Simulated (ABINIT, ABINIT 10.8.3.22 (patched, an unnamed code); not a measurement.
**Quasiparticle gap of Diamond (Fd-3m, 2 atoms a cell) in ABINIT**

How does a plane-wave GW calculation on Diamond (Fd-3m, 2 atoms a cell) run from the first input to the gap?

Program: ABINIT 10.8.3.22 (patched build). Level of theory: LDA and many-body steps on it, plane waves. Results are calculated unless marked as measured.

**The experiments to reproduce.**

- Gap 5.47 eV: experimental band gap used as input; bulk crystal (quoted in “Enhanced Electron Emission Performance and Air‐Surface Stability in ScO‐Terminated Diamond for Thermionic Energy Converters”, 2024, pmc:11600692).

- Gap 5.5 eV: band gap, experimental literature value; bulk crystal (quoted in “Fermi level pinning by defects can explain the large reported carbon 1s binding energy variations in diamond”, 2019, arxiv:1902.02958).

### 1. The structure

Symmetry: Fd-3m, No. 227, cubic system. Conventional cell: a = 3.567 Å, b = 3.567 Å, c = 3.567 Å, α = 90.00°, β = 90.00°, γ = 90.00°. Nearest to C lie 4 C at 1.54 Å.

The cell and positions come from the Crystallography Open Database and are kept as given unless a step says otherwise.

### 2. Ground state

This step: ABINIT 10.8.3.22 (patched build); DFT, LDA, plane waves, norm-conserving pseudopotentials.

The ground-state density comes first.

Input file run.abi:

```
acell 3*1.0 Angstrom
rprim 
  -0.000000000000 1.783370000000 1.783370000000
  1.783370000000 -0.000000000000 1.783370000000
  1.783370000000 1.783370000000 0.000000000000
ntypat 1
znucl 6
natom 2
typat 1 1
xred 
  -0.000000000000 0.000000000000 0.000000000000
  0.250000000000 0.250000000000 0.250000000000
pp_dirpath "pseudos"
pseudos "C.upf"
ecut 37
ngkpt 10 10 10
nshiftk 1
shiftk 0 0 0
kptopt 1
chksymbreak 0
nband 9
occopt 1
tolvrs 1e-10
nstep 60
prtwf 0
optforces 0
optstress 0
indata_prefix "in"
outdata_prefix "out"
tmpdata_prefix "tmp"
```

Started as:

```
$ abinit run.abi > log
```

Numbers of over 12 decimals in the logs are rounded to 6 here.

What it wrote:

```text
.Version 10.8.3.22 of ABINIT. v10.8.2 released Aug 2026.

 Symmetries : space group Fd -3 m (#227); Bravais cF (face-center cubic)
================================================================================
 Values of the parameters that define the memory need of the present run
     intxc =       0    ionmov =       0      iscf =       7    lmnmax =       4
     lnmax =       4     mgfft =      30  mpssoang =       2    mqgrid =    3001
     natom =       2  nloc_mem =       1    nspden =       1   nspinor =       1
    nsppol =       1      nsym =      48    n1xccc =    2501    ntypat =       1
    occopt =       1   xclevel =       1
-    mband =           9        mffmem =           1         mkmem =          47
       mpw =         845          nfft =       27000          nkpt =          47
================================================================================
  Rough estimation (10% accuracy) of disk space for files :
================================================================================

--------------------------------------------------------------------------------
------------- Echo of variables that govern the present computation ------------
--------------------------------------------------------------------------------
 -outvars: echo values of preprocessed input variables --------
            acell      1.8897261259E+00  1.8897261259E+00  1.8897261259E+00 Bohr

      chksymbreak           0
             ecut      3.70000000E+01 Hartree
-          fftalg         112

              ixc       -1012
              kpt      0.00000000E+00  0.00000000E+00  0.00000000E+00
                       1.00000000E-01  0.00000000E+00  0.00000000E+00
                       2.00000000E-01  0.00000000E+00  0.00000000E+00
                       3.00000000E-01  0.00000000E+00  0.00000000E+00
                       4.00000000E-01  0.00000000E+00  0.00000000E+00
                       5.00000000E-01  0.00000000E+00  0.00000000E+00
                       1.00000000E-01  1.00000000E-01  0.00000000E+00
                       2.00000000E-01  1.00000000E-01  0.00000000E+00
                       3.00000000E-01  1.00000000E-01  0.00000000E+00
   [... 36 further rows ...]
                      -3.00000000E-01  4.00000000E-01  2.00000000E-01
                      -3.00000000E-01  5.00000000E-01  2.00000000E-01
         kptrlatt       10    0    0      0   10    0      0    0   10
          kptrlen      4.76601409E+01
P           mkmem          47
            natom           2
            nband           9
            ngfft          30      30      30
             nkpt          47
            nstep          60
             nsym          48
           ntypat           1
              occ      2.000000  2.000000  2.000000  2.000000  0.000000  0.000000
[...]
optforces           0
        optstress           0
            prtwf           0
            rprim     -0.0000000000E+00  1.7833700000E+00  1.7833700000E+00
[...]
spgroup         227

           tolvrs      1.00000000E-10

             xred      0.0000000000E+00  0.0000000000E+00  0.0000000000E+00
[...]
znucl        6.00000

================================================================================

 chkinp: Checking input parameters for consistency.

================================================================================
== DATASET  1 ==================================================================
-   mpi_nproc: 1, omp_nthreads: -1 (-1 if OMP is not activated)

--- !DatasetInfo
iteration_state: {dtset: 1, }
dimensions: {natom: 2, nkpt: 47, mband: 9, nsppol: 1, nspinor: 1, nspden: 1, mpw: 845, }
cutoff_energies: {ecut:  37.0, pawecutdg:  -1.0, }
electrons: {nelect:   8.00000000E+00, charge:   0.00000000E+00, occopt:   1.00000000E+00, tsmear:   1.00000000E-02, }

 Real(R)+Recip(G) space primitive vectors, cartesian coordinates (Bohr,Bohr^-1):
 R(1)=  0.0000000  3.3700809  3.3700809  G(1)= -0.1483644  0.1483644  0.1483644
 R(2)=  3.3700809  0.0000000  3.3700809  G(2)=  0.1483644 -0.1483644  0.1483644
 R(3)=  3.3700809  3.3700809  0.0000000  G(3)=  0.1483644  0.1483644 -0.1483644
 Unit cell volume ucvol=  7.6551017E+01 bohr^3
 Angles (23,13,12)=  6.00000000E+01  6.00000000E+01  6.00000000E+01 degrees

 getcut: wavevector=  0.0000  0.0000  0.0000  ngfft=  30  30  30
         ecut(hartree)=     37.000   => boxcut(ratio)=   2.30135

 getcut : COMMENT -
  Note that boxcut > 2.2 ; recall that boxcut=Gcut(box)/Gcut(sphere) = 2
  is sufficient for exact treatment of convolution.
  Such a large boxcut is a waste : you could raise ecut
  e.g. ecut=   48.989798 Hartrees makes boxcut=2

--- Pseudopotential description ------------------------------------------------
- C Generated using ONCVPSP code by D. R. Hamann
-  6.00000   4.00000  180309                  znucl, zion, pspdat
12 -1012 1 -1 1234                            pspcod,pspxc,lmax,lloc,mmax
     nproj     2     2
  pspatm : epsatm=    4.35103003
         --- l  ekb(1:nproj) -->
[...]
1   -4.185684   -0.892924
 pspatm: atomic psp has been read  and splines computed

   6.96164805E+01                                ecore*ucvol(ha*bohr**3)
--------------------------------------------------------------------------------

_setup2: Arith. and geom. avg. npw (full set) are     822.485     822.457

================================================================================

--- !BeginCycle
iteration_state: {dtset: 1, }
solver: {iscf: 7, nstep: 60, nline: 4, wfoptalg: 0, }
tolerances: {tolvrs: 1.00E-10, }

     iter   Etot(hartree)      deltaE(h)  residm     vres2
 ETOT  1  -12.045968769782    -1.205E+01 1.523E-01 7.209E+01
 ETOT  2  -12.063805947232    -1.784E-02 6.665E-03 2.061E-01
 ETOT  3  -12.063825716639    -1.977E-05 3.224E-03 6.572E-03
 ETOT  4  -12.063826148751    -4.321E-07 1.602E-03 5.775E-06
 ETOT  5  -12.063826149108    -3.574E-10 1.268E-03 5.807E-09
 ETOT  6  -12.063826149108     1.013E-13 1.212E-03 4.572E-11

 At SCF step    6       vres2   =  4.57E-11 < tolvrs=  1.00E-10 =>converged.

--- !ResultsGS
iteration_state: {dtset: 1, }
comment   : Summary of ground state results
lattice_vectors:
- [ -0.0000000,   3.3700809,   3.3700809, ]
- [  3.3700809,  -0.0000000,   3.3700809, ]
- [  3.3700809,   3.3700809,   0.0000000, ]
lattice_lengths: [   4.76601,    4.76601,    4.76601, ]
lattice_angles: [ 60.000,  60.000,  60.000, ] # degrees, (23, 13, 12)
lattice_volume:   7.6551017E+01
convergence: {deltae:  1.013E-13, res2:  4.572E-11, residm:  1.212E-03, diffor:  0.000E+00, }
etotal    :  -1.20638261E+01
entropy   :   0.00000000E+00
fermie    :   3.68790911E-01
cartesian_stress_tensor: null
pressure_GPa: null
xred      :
- [  0.0000E+00,   0.0000E+00,   0.0000E+00,  C]
- [  2.5000E-01,   2.5000E-01,   2.5000E-01,  C]
cartesian_forces: null
force_length_stats: {min: null, max: null, mean: null, }

 Integrated electronic density in atomic spheres:
 ------------------------------------------------
 Atom  Sphere_radius  Integrated_density
    1        2.00000          4.69161343
    2        2.00000          4.65376417
================================================================================

 ----iterations are completed or convergence reached----

 Mean square residual over all n,k,spin=   61.993E-07; max=  12.116E-04
 reduced coordinates (array xred) for    2 atoms
       0.000000000000      0.000000000000      0.000000000000
       0.250000000000      0.250000000000      0.250000000000
 rms dE/dt=  0.0000E+00; max dE/dt=  0.0000E+00; dE/dt below (all hartree)
    1       0.000000000000      0.000000000000      0.000000000000
    2       0.000000000000      0.000000000000      0.000000000000

 cartesian coordinates (angstrom) at end:
    1      0.000000     0.000000     0.000000
    2      0.891685     0.891685     0.891685
 length scales=  1.889726125908  1.889726125908  1.889726125908 bohr
              =  1.000000000000  1.000000000000  1.000000000000 angstroms
 prteigrs : about to open file out_EIG
 Fermi (or HOMO) energy (hartree) =   0.36879   Average Vxc (hartree)=  -0.50413
 Eigenvalues (hartree) for nkpt=  47  k points:
 kpt#   1, nband=  9, wtk=  0.00100, kpt=  0.0000  0.0000  0.0000 (reduced coord)
  -0.41574    0.36879    0.36879    0.36879    0.57315    0.57315    0.57315    0.86555
   1.06680
 prteigrs : prtvol=0 or 1, do not print more k-points.

--- !EnergyTerms
iteration_state     : {dtset: 1, }
comment             : Components of total free energy in Hartree
kinetic             :  8.52275355347911E+00
hartree             :  9.56771026470832E-01
xc                  : -4.33221440732825E+00
Ewald energy        : -1.27873442426994E+01
psp_core            :  9.09412870299240E-01
local_psp           : -4.68051972096022E+00
non_local_psp       : -6.52685228369419E-01
total_energy        : -1.20638261491081E+01
total_energy_eV     : -3.28273432947746E+02
band_energy         :  3.27132636195772E-01

== END DATASET(S) ==============================================================
================================================================================

 -outvars: echo values of variables after computation  --------
           etotal     -1.2063826149E+01
            nband           9
             nkpt          47
          spgroup         227
 [... the other variables as echoed above ...]

 Calculation completed.
```

Elapsed: 5.9 s, on 1 MPI rank of Arm Neoverse V2, shared host; peak memory 0.06 GiB.

Numbers from this step:

* total energy: -328.2734 eV
* gap: 4.179 eV
* k of the valence top: 0, 0, 0
* k of the conduction bottom: 0.4, 0.4, 0
* least direct gap: 5.561 eV

The gap is indirect, with the least direct gap 1.38 eV higher.

(Part 1 of 3 ends here.)

[Paths, hosts, dates, memory and timing lines, banners, echoed tables and standing remarks are left out of the program output.]

[Logs are printed without paths, hosts, clocks, repeated set-up lines and the standing remarks that a program may print on its own settings, such as how far it seeks lower states.]

[Runs of the session that timed out or met a known fault of the program may be left out.]

[Hosts, paths, dates, database ids (printed as entryN), source tags and the programs' standing remarks are cut or masked in the printed files.]

[G0W0 gaps are taken among the corrected bands and points alone; a level outside them can change the order at an edge.]

[Where the unnamed code stands beside ABINIT at settings called matched, ABINIT's density can come from a denser mesh and the files from another edition; pairs whose starting gaps differed by over 0.03 eV were left out, so agreement reads better than it is.]
